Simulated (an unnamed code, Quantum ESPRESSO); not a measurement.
## Mode couplings of VSe2 (P-3m1) in a second program

What λ does ph.x give for VSe2 (P-3m1), and how does it hang on the broadening? The first relaxation steps of the session are not shown, so no cell shown is the starting entry, unless a step says so.

Method: DFT PBEsol, scalar-relativistic, plane waves, PAW, in the first sound run; inputs show where later runs differ, in the unnamed code and Quantum ESPRESSO 7.5.

### Step 1. The cell after earlier relaxation steps

The structure is trigonal, space group P-3m1 (No. 164). Conventional cell: a = 3.278 Å, b = 3.278 Å, c = 6.152 Å, α = 90.00°, β = 90.00°, γ = 120.00°. V has 6 Se at 2.46 Å nearest. Se has 3 V at 2.46 Å nearest. Farther neighbours and most contacts between anions are not listed.

### Step 2. Relaxing tightly for phonons

Phonons are second derivatives about the minimum, so the remaining forces must be small: the thresholds are tightened. Earlier relaxation steps are not shown.

input.yaml

```yaml
crystal:
  lattice:
    - [3.2776108285, 0.0, 0.0]
    - [-1.6388054142, 2.8384942412, 0.0]
    - [0.0, 0.0, 6.152003839]
  atoms:
    - { symbol: V, position: [0.0, 0.0, 0.0], spin: 0.28 }
    - { symbol: Se, position: [0.3333333333, 0.6666666667, 0.2550793863] }
    - { symbol: Se, position: [0.6666666667, 0.3333333333, 0.7449206137] }
kpoints:
  mp_grid: { grid: [9, 9, 5] }
hamiltonian:
  xc: pbesol
scf:
  occupations: { method: gaussian, width: 0.15 }
output:
  forces: true
  stress: true
  eigenvalues: true
  populations: true
magnetization:
  spin_polarized: true
relax:
  adjacent_minimum: "off"
  f_tol: 0.001
  max_steps: 60
  cell: { stress_tol: 0.01 }
```

Command:

```sh
dft run input.yaml --threads 8 --pin off --max-ram 16384MiB --backend cpu --events-out ev --progress --plain --runs-dir out
```

Numbers of over 12 decimals in the logs are rounded to 6 here.

Output:

```text
[the first part of the log is left out]
  E_closure    = -0.000000  (closes the sum)
  Σ components = -13735.892408   (vs F -13735.892408, Δ=0.00e0)
--- Forces (eV/Å), atoms counted from 1 ---
  atom   1  V     -0.00000000     0.00000000     0.00000000
  atom   2  Se     0.00000000     0.00000000    -0.00020336
  atom   3  Se    -0.00000000    -0.00000000     0.00020336
  max |Σ_I F_I| component: 2.63e-31 eV/Å
--- Stress (GPa, compression-positive) ---
       -0.001295       0.000000       0.000000
       -0.000000      -0.001295      -0.000000
        0.000000      -0.000000      -0.001288
  P = ⅓ Tr σ = -0.0013 GPa (-0.013 kbar)
--- Band table (eV; the first three rows and the last of 100) ---
  k-point 0 ↑: bands = ["-52.8946", "-36.3198", "-36.3198", "-36.3193", "-36.3193", "-36.2859", "-36.2859", "-36.2855", "-36.2855", "-36.2709", "-36.2701", "-26.8514", "-26.8514", "-26.7985", "-3.4584", "-2.0261", "5.1356", "9.1862", "9.1862", "10.9575", "11.1233", "11.4055", "11.4055", "12.5719", "12.5719", "14.8432", "14.8432", "17.8483"]
  k-point 1 ↑: bands = ["-52.8946", "-36.3198", "-36.3198", "-36.3193", "-36.3193", "-36.2859", "-36.2859", "-36.2855", "-36.2855", "-36.2709", "-36.2702", "-26.8514", "-26.8514", "-26.7985", "-3.3660", "-2.1832", "5.5140", "9.1966", "9.1966", "9.7765", "11.4030", "11.4030", "11.7333", "12.5049", "12.5049", "14.9381", "14.9381", "18.1264"]
  k-point 2 ↑: bands = ["-52.8946", "-36.3198", "-36.3198", "-36.3193", "-36.3193", "-36.2858", "-36.2858", "-36.2856", "-36.2856", "-36.2706", "-36.2704", "-26.8514", "-26.8514", "-26.7986", "-3.1409", "-2.5073", "6.4441", "8.3441", "9.2138", "9.2138", "11.3990", "11.3990", "11.9709", "12.4039", "12.4039", "15.0861", "15.0861", "18.3590"]
  k-point 49 ↓: bands = ["-52.8827", "-36.3177", "-36.3166", "-36.3166", "-36.3164", "-36.2872", "-36.2872", "-36.2872", "-36.2858", "-36.2679", "-36.2679", "-26.9286", "-26.9286", "-26.7695", "-0.9724", "-0.9724", "6.5085", "6.5085", "6.7819", "7.6676", "8.7639", "8.7639", "12.1649", "12.1649", "12.3670", "14.4426", "14.4426", "18.3420"]
--- Relaxed structure (4 steps of the walk, 3 accepted, 1 SCFs on fresh bases) ---
  F+E_penalty+E_count = -13735.89240845 eV   max|allowed force component| = 2.034e-4 eV/Å   (the final SCF, on the basis selected at the relaxed cell)
  cell:  # Å, volume = 57.1042 Å³
    - [3.274372, -2.8838972976135176e-11, 0]
    - [-1.637186, 2.835689, 1.3649079803664963e-19]
    - [0, 2.958230111294497e-19, 6.150090]
  atoms:
    - { symbol: V, position: [0, 0, 0] }
    - { symbol: Se, position: [0.333333, 0.666667, 0.255379] }
    - { symbol: Se, position: [0.666667, 0.333333, 0.744621] }
--- Löwdin populations: 3 sites ---
  site symbol       q [e]    m [muB]
     0      V     12.4447     0.0000
     1     Se     16.1797    -0.0000
     2     Se     16.1797    -0.0000
  spilling = 0.004355 (of n_electrons = 45.000000)
```

Run time: 8.8 s. Hardware: 8 threads of Arm Neoverse V2, shared host; peak memory 0.53 GiB; 60 s of CPU time.

Little changed from the start: no atom moved by 0.005 Å and no cell edge by 0.1 %.

Numbers from this step:

```
pressure          : -0.001293 GPa
volume per atom   : 19.03 Å³
metallic on mesh  : yes
gap on the k-mesh : 0 eV
```

The largest force is now 2.0e-4 eV/Å and the largest stress component 0.0013 GPa.

### Step 3. Ground state with pw.x

ph.x needs a tightly converged ground state on the same k mesh; the cell is that of the step before.

This step: DFT PBEsol, scalar-relativistic, plane waves, GBRV ultrasoft pseudopotentials (Quantum ESPRESSO 7.5).

pw.in

```
&control
   calculation = 'scf'
   prefix = 'x'
   outdir = './tmp'
   pseudo_dir = './pseudo'
   tprnfor = .true.
   tstress = .true.
/
&system
   ibrav = 4
   celldm(1) = 6.1876661
   celldm(3) = 1.8782502
   nat = 3
   ntyp = 2
   ecutwfc = 45.0
   ecutrho = 360.0
   occupations = 'smearing'
   smearing = 'fd'
   degauss = 0.00734986
   nbnd = 24
/
&electrons
   conv_thr = 1.0d-11
   mixing_beta = 0.5
/
ATOMIC_SPECIES
 V      50.9415  V.upf
 Se     78.9710  Se.upf
ATOMIC_POSITIONS crystal
 V      0.000000000   0.000000000   0.000000000
 Se     0.333333333   0.666666667   0.255378539
 Se     0.666666667   0.333333333   0.744621461
K_POINTS automatic
 12 12 5 0 0 0
```

Command:

```sh
OMP_NUM_THREADS=1 mpirun -n 8 pw.x -nk 8 -in pw.in > pw.x.log
```

Output:

```text
Program PWSCF v.7.5

     This program is part of the open-source Quantum ESPRESSO suite
     for quantum simulation of materials; please cite
         "P. Giannozzi et al., J. Phys.:Condens. Matter 21 395502 (2009);
         "P. Giannozzi et al., J. Phys.:Condens. Matter 29 465901 (2017);
         "P. Giannozzi et al., J. Chem. Phys. 152 154105 (2020);
     in publications or presentations arising from this work. More details at

     G-vector sticks info
     --------------------
     sticks:   dense  smooth     PW     G-vecs:    dense   smooth      PW
     Sum         955     475    151                44501    15739    2685

     Using Slab Decomposition

     bravais-lattice index     =            4
     lattice parameter (alat)  =       6.1877  a.u.
     unit-cell volume          =     385.3583 (a.u.)^3
     number of atoms/cell      =            3
     number of atomic types    =            2
     number of electrons       =        25.00
     number of Kohn-Sham states=           24
     kinetic-energy cutoff     =      45.0000  Ry
     charge density cutoff     =     360.0000  Ry
     scf convergence threshold =      1.0E-11
     mixing beta               =       0.5000
     number of iterations used =            8  plain     mixing
     Exchange-correlation= SLA  PW   PSX  PSC
                           (   1   4  10   8   0   0   0)

     celldm(1)=   6.187666  celldm(2)=   0.000000  celldm(3)=   1.878250
     celldm(4)=   0.000000  celldm(5)=   0.000000  celldm(6)=   0.000000

     crystal axes: (cart. coord. in units of alat)
               a(1) = (   1.000000   0.000000   0.000000 )
               a(2) = (  -0.500000   0.866025   0.000000 )
               a(3) = (   0.000000   0.000000   1.878250 )

     reciprocal axes: (cart. coord. in units 2 pi/alat)
               b(1) = (  1.000000  0.577350 -0.000000 )
               b(2) = (  0.000000  1.154701  0.000000 )
               b(3) = (  0.000000 -0.000000  0.532410 )

     PseudoPot. # 1 for V  read from file:
     ./pseudo/V.upf
     Pseudo is Ultrasoft + core correction, Zval = 13.0
     Using radial grid of  853 points,  6 beta functions with:
                l(1) =   0
                l(2) =   0
                l(3) =   1
                l(4) =   1
                l(5) =   2
                l(6) =   2
     Q(r) pseudized with  8 coefficients,  rinner =    1.100   1.100   1.100
                                                       1.100   1.100

     PseudoPot. # 2 for Se read from file:
     ./pseudo/Se.upf
     Pseudo is Ultrasoft + core correction, Zval =  6.0
     Using radial grid of  877 points,  6 beta functions with:
                l(1) =   0
                l(2) =   0
                l(3) =   1
                l(4) =   1
                l(5) =   2
                l(6) =   2
     Q(r) pseudized with  8 coefficients,  rinner =    1.300   1.300   1.300
                                                       1.300   1.300

     atomic species   valence    mass     pseudopotential
     V                13.00    50.94150     V ( 1.00)
     Se                6.00    78.97100     Se( 1.00)

     12 Sym. Ops., with inversion, found

   Cartesian axes

     site n.     atom                  positions (alat units)
         1        V      tau(   1) = (   0.0000000   0.0000000   0.0000000  )
         2        Se     tau(   2) = (  -0.0000000   0.5773503   0.4796648  )
         3        Se     tau(   3) = (   0.5000000   0.2886751   1.3985854  )

     number of k points=    81  Fermi-Dirac smearing, width (Ry)=  0.0073
                       cart. coord. in units 2pi/alat
        k(    1) = (   0.0000000   0.0000000   0.0000000), wk =   0.0027778
        k(    2) = (   0.0000000   0.0000000   0.1064821), wk =   0.0055556
        k(    3) = (   0.0000000   0.0000000   0.2129642), wk =   0.0055556
        k(    4) = (   0.0000000   0.0962250   0.0000000), wk =   0.0166667
        k(    5) = (   0.0000000   0.0962250   0.1064821), wk =   0.0166667
        k(    6) = (   0.0000000   0.0962250   0.2129642), wk =   0.0166667
        k(    7) = (   0.0000000   0.1924501   0.0000000), wk =   0.0166667
        k(    8) = (   0.0000000   0.1924501   0.1064821), wk =   0.0166667
        k(    9) = (   0.0000000   0.1924501   0.2129642), wk =   0.0166667
        k(   10) = (   0.0000000   0.2886751   0.0000000), wk =   0.0166667
        k(   11) = (   0.0000000   0.2886751   0.1064821), wk =   0.0166667
        k(   12) = (   0.0000000   0.2886751   0.2129642), wk =   0.0166667
        k(   13) = (   0.0000000   0.3849002   0.0000000), wk =   0.0166667
        k(   14) = (   0.0000000   0.3849002   0.1064821), wk =   0.0166667
        k(   15) = (   0.0000000   0.3849002   0.2129642), wk =   0.0166667
        k(   16) = (   0.0000000   0.4811252   0.0000000), wk =   0.0166667
[...]
k(   74) = (  -0.0833333   0.5292377  -0.1064821), wk =   0.0333333
        k(   75) = (  -0.0833333   0.5292377  -0.2129642), wk =   0.0333333
        k(   76) = (  -0.1666667   0.3849002  -0.1064821), wk =   0.0333333
        k(   77) = (  -0.1666667   0.3849002  -0.2129642), wk =   0.0333333
        k(   78) = (  -0.1666667   0.4811252  -0.1064821), wk =   0.0333333
        k(   79) = (  -0.1666667   0.4811252  -0.2129642), wk =   0.0333333
        k(   80) = (  -0.2500000   0.5292377  -0.1064821), wk =   0.0333333
        k(   81) = (  -0.2500000   0.5292377  -0.2129642), wk =   0.0333333

     Dense  grid:    44501 G-vectors     FFT dimensions: (  40,  40,  72)

     Smooth grid:    15739 G-vectors     FFT dimensions: (  27,  27,  50)

     Initial potential from superposition of free atoms

     starting charge      24.9987, renormalised to      25.0000

     negative rho (up, down):  6.431E-04 0.000E+00
     Starting wfcs are   18 randomized atomic wfcs +    6 random wfcs

     Self-consistent Calculation

     iteration #  1     ecut=    45.00 Ry     beta= 0.50
     Davidson diagonalization with overlap
     ethr =  1.00E-02,  avg # of iterations =  4.9

     Threshold (ethr) on eigenvalues was too large:
     Diagonalizing with lowered threshold

     Davidson diagonalization with overlap
     ethr =  6.15E-04,  avg # of iterations =  1.7

     negative rho (up, down):  7.029E-04 0.000E+00

     total energy              =    -231.69044253 Ry
     estimated scf accuracy    <       0.15671067 Ry

     iteration #  2     ecut=    45.00 Ry     beta= 0.50
     Davidson diagonalization with overlap
     ethr =  6.27E-04,  avg # of iterations =  2.5

[...]
estimated scf accuracy    <          5.8E-10 Ry

     iteration # 12     ecut=    45.00 Ry     beta= 0.50
     Davidson diagonalization with overlap
     ethr =  2.33E-12,  avg # of iterations =  4.3

     negative rho (up, down):  7.786E-04 0.000E+00

     End of self-consistent calculation

          k = 0.0000 0.0000 0.0000 (  1993 PWs)   bands (ev):

   -54.8913 -28.8551 -28.8551 -28.8018  -5.4492  -4.0153   3.1450   7.1959
     7.1959   8.9690   9.1329   9.4162   9.4162  10.5841  10.5841  12.8581
    12.8581  15.8596  16.0803  19.6001  19.6001  19.7954  22.2028  22.2028

          k = 0.0000 0.0000 0.1065 (  1987 PWs)   bands (ev):

   -54.8913 -28.8551 -28.8551 -28.8018  -5.3570  -4.1723   3.5235   7.2063
     7.2063   7.7861   9.4137   9.4137   9.7449  10.5171  10.5171  12.9531
    12.9531  16.1307  16.6099  19.4049  19.6146  19.6146  21.8047  21.8047

          k = 0.0000 0.0000 0.2130 (  2011 PWs)   bands (ev):

   -54.8913 -28.8551 -28.8551 -28.8018  -5.1323  -4.4960   4.4539   6.3528
     7.2233   7.2233   9.4096   9.4096   9.9830  10.4163  10.4163  13.1011
    13.1011  16.3628  17.7654  19.3331  19.6289  19.6289  20.9209  21.3452

          k = 0.0000 0.0962 0.0000 (  1981 PWs)   bands (ev):

   -54.8906 -28.8625 -28.8568 -28.8002  -5.3494  -3.9584   3.2661   6.9100
     7.2210   8.8669   9.0804   9.1998   9.2468  10.3535  10.6868  12.4691
    12.7945  16.2551  16.7263  19.2547  19.9904  20.0466  21.1567  21.7333

          k = 0.0000 0.0962 0.1065 (  1981 PWs)   bands (ev):

   -54.8906 -28.8625 -28.8568 -28.8002  -5.2588  -4.1099   3.6310   6.8368
     7.2170   8.0348   8.9119   9.2012   9.6294  10.4760  10.7225  12.5771
    12.7361  16.6492  17.0750  19.0378  19.7807  20.1247  20.5214  21.9683

          k = 0.0000 0.0962 0.2130 (  1987 PWs)   bands (ev):

   -54.8906 -28.8625 -28.8568 -28.8002  -5.0360  -4.4266   4.5433   6.1414
[...]
k = 0.0000 0.1925 0.0000 (  1967 PWs)   bands (ev):

[...]
k = 0.0000 0.1925 0.1065 (  1974 PWs)   bands (ev):

[...]
k = 0.0000 0.1925 0.2130 (  1981 PWs)   bands (ev):

[...]
k = 0.0000 0.2887 0.0000 (  1967 PWs)   bands (ev):

[...]
k = 0.0000 0.2887 0.1065 (  1964 PWs)   bands (ev):

[...]
k = 0.0000 0.2887 0.2130 (  1967 PWs)   bands (ev):

[...]
k = 0.0000 0.3849 0.0000 (  1980 PWs)   bands (ev):

[...]
k = 0.0000 0.3849 0.1065 (  1960 PWs)   bands (ev):

[...]
k = 0.0000 0.3849 0.2130 (  1956 PWs)   bands (ev):

[...]
k = 0.0000 0.4811 0.0000 (  1962 PWs)   bands (ev):

[...]
k = 0.0000-0.5774 0.0000 (  1958 PWs)   bands (ev):

[...]
k = 0.0000-0.5774 0.1065 (  1960 PWs)   bands (ev):

[...]
k = 0.0000-0.5774 0.2130 (  1954 PWs)   bands (ev):

[...]
k = 0.2500 0.4330 0.1065 (  1970 PWs)   bands (ev):

[...]
k = 0.2500 0.4330 0.2130 (  1960 PWs)   bands (ev):

[...]
k = 0.2500 0.5292 0.0000 (  1959 PWs)   bands (ev):

[...]
k = 0.2500 0.5292 0.1065 (  1959 PWs)   bands (ev):

[...]
k = 0.2500 0.5292 0.2130 (  1962 PWs)   bands (ev):

[...]
k = 0.3333 0.5774 0.0000 (  1956 PWs)   bands (ev):

[...]
k = 0.3333 0.5774 0.1065 (  1965 PWs)   bands (ev):

[...]
k = 0.3333 0.5774 0.2130 (  1944 PWs)   bands (ev):

[...]
k = 0.0000 0.0962-0.1065 (  1981 PWs)   bands (ev):

[...]
k = 0.0000 0.0962-0.2130 (  1987 PWs)   bands (ev):

[...]
k = 0.0000 0.1925-0.1065 (  1974 PWs)   bands (ev):

[...]
k = 0.0000 0.1925-0.2130 (  1981 PWs)   bands (ev):

[...]
k = 0.0000 0.2887-0.1065 (  1964 PWs)   bands (ev):

[...]
k = 0.0000 0.2887-0.2130 (  1967 PWs)   bands (ev):

[...]
k = 0.0000 0.3849-0.1065 (  1960 PWs)   bands (ev):

[...]
k = 0.0000 0.3849-0.2130 (  1956 PWs)   bands (ev):

[...]
k = 0.0000 0.4811-0.1065 (  1960 PWs)   bands (ev):

[...]
k = 0.0000 0.4811-0.2130 (  1953 PWs)   bands (ev):

[...]
k =-0.0833 0.2406-0.1065 (  1969 PWs)   bands (ev):

[...]
k =-0.0833 0.2406-0.2130 (  1974 PWs)   bands (ev):

[...]
k =-0.0833 0.3368-0.1065 (  1963 PWs)   bands (ev):

[...]
k =-0.0833 0.3368-0.2130 (  1965 PWs)   bands (ev):

[...]
k =-0.0833 0.4330-0.1065 (  1967 PWs)   bands (ev):

[...]
k =-0.0833 0.4330-0.2130 (  1949 PWs)   bands (ev):

[...]
k =-0.0833 0.5292-0.1065 (  1958 PWs)   bands (ev):

[...]
k =-0.0833 0.5292-0.2130 (  1960 PWs)   bands (ev):

[...]
k =-0.1667 0.3849-0.1065 (  1966 PWs)   bands (ev):

[...]
k =-0.1667 0.3849-0.2130 (  1959 PWs)   bands (ev):

[...]
k =-0.1667 0.4811-0.1065 (  1968 PWs)   bands (ev):

[...]
k =-0.1667 0.4811-0.2130 (  1958 PWs)   bands (ev):

[...]
6.1387   6.4153   6.9586   7.0454   9.6750  10.2476  10.7583  11.7802
    12.9873  15.1662  16.5817  18.2298  18.7226  18.9718  20.3943  23.0898

          k =-0.2500 0.5292-0.1065 (  1959 PWs)   bands (ev):

   -54.8795 -28.9453 -28.9134 -28.7763  -3.0691  -3.0017   4.0830   4.6018
     5.3952   6.1143   6.5462   6.6911  10.1647  10.3247  10.6630  11.6061
    12.4375  15.3077  17.0246  18.0085  19.8538  20.3937  21.6893  21.8501

          k =-0.2500 0.5292-0.2130 (  1962 PWs)   bands (ev):

   -54.8795 -28.9453 -28.9134 -28.7763  -3.0706  -2.9959   4.0990   4.4223
     5.4876   5.9109   6.7345   6.9068   9.9098  10.2210  10.6080  11.9510
    12.8689  15.5828  16.4932  17.3204  18.7770  20.2169  20.9777  22.8313

     the Fermi energy is     9.4800 ev

!    total energy              =    -231.75292161 Ry
     estimated scf accuracy    <          8.5E-12 Ry
     smearing contrib. (-TS)   =      -0.00522173 Ry
     internal energy E=F+TS    =    -231.74769988 Ry

     The total energy is F=E-TS. E is the sum of the following terms:
     one-electron contribution =    -107.85081582 Ry
     hartree contribution      =      63.83270380 Ry
     xc contribution           =     -78.34270421 Ry
     ewald contribution        =    -109.38688364 Ry

     convergence has been achieved in  12 iterations

     negative rho (up, down):  7.786E-04 0.000E+00

     Forces acting on atoms (cartesian axes, Ry/au):

     atom    1 type  1   force =     0.00000000    0.00000000    0.00000000
     atom    2 type  2   force =     0.00000000    0.00000000    0.00004334
     atom    3 type  2   force =    -0.00000000    0.00000000   -0.00004334

     Total force =     0.000061     Total SCF correction =     0.000004

     Computing stress (Cartesian axis) and pressure

     negative rho (up, down):  7.786E-04 0.000E+00
          total   stress  (Ry/bohr**3)                   (kbar)     P=        0.44
   0.00000359   0.00000000   0.00000000            0.53        0.00        0.00
   0.00000000   0.00000359   0.00000000            0.00        0.53        0.00
   0.00000000   0.00000000   0.00000187            0.00        0.00        0.27

     Writing all to output data dir ./tmp/x.save/ :
     XML data file, charge density, pseudopotentials, collected wavefunctions

   JOB DONE.
```

Numbers from this step:

```
pressure : 0.04433 GPa
```

With these potentials, mesh and smearing the cell is at 0.044 GPa.

[end of part 1 of 2]

[Logs are printed without paths, hosts, clocks, repeated set-up lines and the standing remarks that a program may print on its own settings, such as how far it seeks lower states.]

[Hosts, paths, dates, database ids (printed as entryN), source tags and the programs' standing remarks are cut or masked in the printed files.]
